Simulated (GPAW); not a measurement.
Consider SiOs (Pm-3m).

```xyz
2
Lattice="2.9378 0.0000 0.0000 0.0000 2.9378 0.0000 0.0000 0.0000 2.9378" Properties=species:S:1:pos:R:3 pbc="T T T"
Os    0.0000    0.0000    0.0000
Si    1.4689    1.4689    1.4689
```

Absorber: atom 2, with 8 Os at 2.54 Å and 6 Si at 2.94 Å (cube and octahedron, as in bcc, site symmetry m-3m). Method: GPAW, LDA, excited-electron core hole (neutral cell), 16-atom cell with 5.9 Å between holes, 5×5×5 k points, dipole transitions, Gaussian full width 0.9 eV up to 4 eV, rising linearly to 3.5 eV at 25 eV, without spin-orbit coupling.

Q: What does the Si K edge look like?

Main maxima up to 24 eV above the zero (height): 1.2 eV (1.74), 2.5 eV (1.47), 5.0 eV (1.96) and 10.1 eV (1.02). A K edge sees empty p states on the absorber. The total-energy difference is 1844.36 eV. One term is added: -14.86 eV, since the hole is spin-paired here and a spin-polarised one costs that much less in the free atom (computed apart). The photon energy is then 1829.50 eV. The tabulated edge of the element is 1839 eV. The functional leaves an error in such absolute values: in the free atom LDA prices this hole 7.8 eV below PBE (computed apart), and PBE is itself good to a few eV.

The Si K spectrum (energy from the lowest empty level; intensity scaled to a mean of 1 over the first 20 eV):

```csv
E (eV),intensity
-2.0,0.00
-1.4,0.00
-0.8,0.02
-0.2,0.24
0.4,0.81
1.0,1.63
1.6,1.52
2.2,1.42
2.8,1.36
3.4,1.38
4.0,1.91
4.6,1.93
5.2,1.93
5.8,1.74
6.4,1.61
7.0,1.13
7.6,0.70
8.2,0.61
8.8,0.79
9.4,0.95
10.0,1.02
10.6,0.98
11.2,0.92
11.8,0.93
12.4,0.93
13.0,0.86
13.6,0.79
14.2,0.75
14.8,0.73
15.4,0.68
16.0,0.62
16.6,0.57
17.2,0.52
17.8,0.45
18.4,0.37
19.0,0.31
19.6,0.26
20.2,0.25
20.8,0.29
21.4,0.36
22.0,0.48
22.6,0.63
23.2,0.78
23.8,0.90
24.4,1.00
25.0,1.05
25.6,1.06
26.2,1.03
26.8,0.99
27.4,0.95
28.0,0.92
28.6,0.89
29.2,0.87
29.8,0.84
30.4,0.81
31.0,0.78
31.6,0.77
```

The holes are only 5.9 Å apart, so the shape is probably not converged with cell size; no larger cell was run here. The structure is a computed Materials Project entry and may be a hypothetical form.

Run times and hardware (GPAW, LDA, SiOs, cutoff 430 eV), all on 2 MPI ranks of Arm Neoverse V2, shared host:

| run | atoms | k-mesh | spectrum's k-mesh | empty bands | core hole | wall time |
| --- | --- | --- | --- | --- | --- | --- |
| SCF | 2 | 8×8×8 | – | – | – | 4 s |
| core-level spectrum | 16 | 4×4×4 | 5×5×5 | 163 | XCH | 6.3 min |

[Banner, clock and machine lines of the logs are left out without a mark of their own.]

[Logs are printed without paths, hosts, clocks, repeated set-up lines and the standing remarks that a program may print on its own settings, such as how far it seeks lower states.]

[Hosts, paths, dates, database ids (printed as entryN), source tags and the programs' standing remarks are cut or masked in the printed files.]

[Lists of maxima count a maximum above −3 eV only where it reaches 4 % of the highest in the window and stands out from its surroundings by 2 % of it (1.5 % where it reaches 55 %); shoulders and weaker maxima are passed over, and of the rest the first, up to two pre-edge ones and the few strongest are named.]
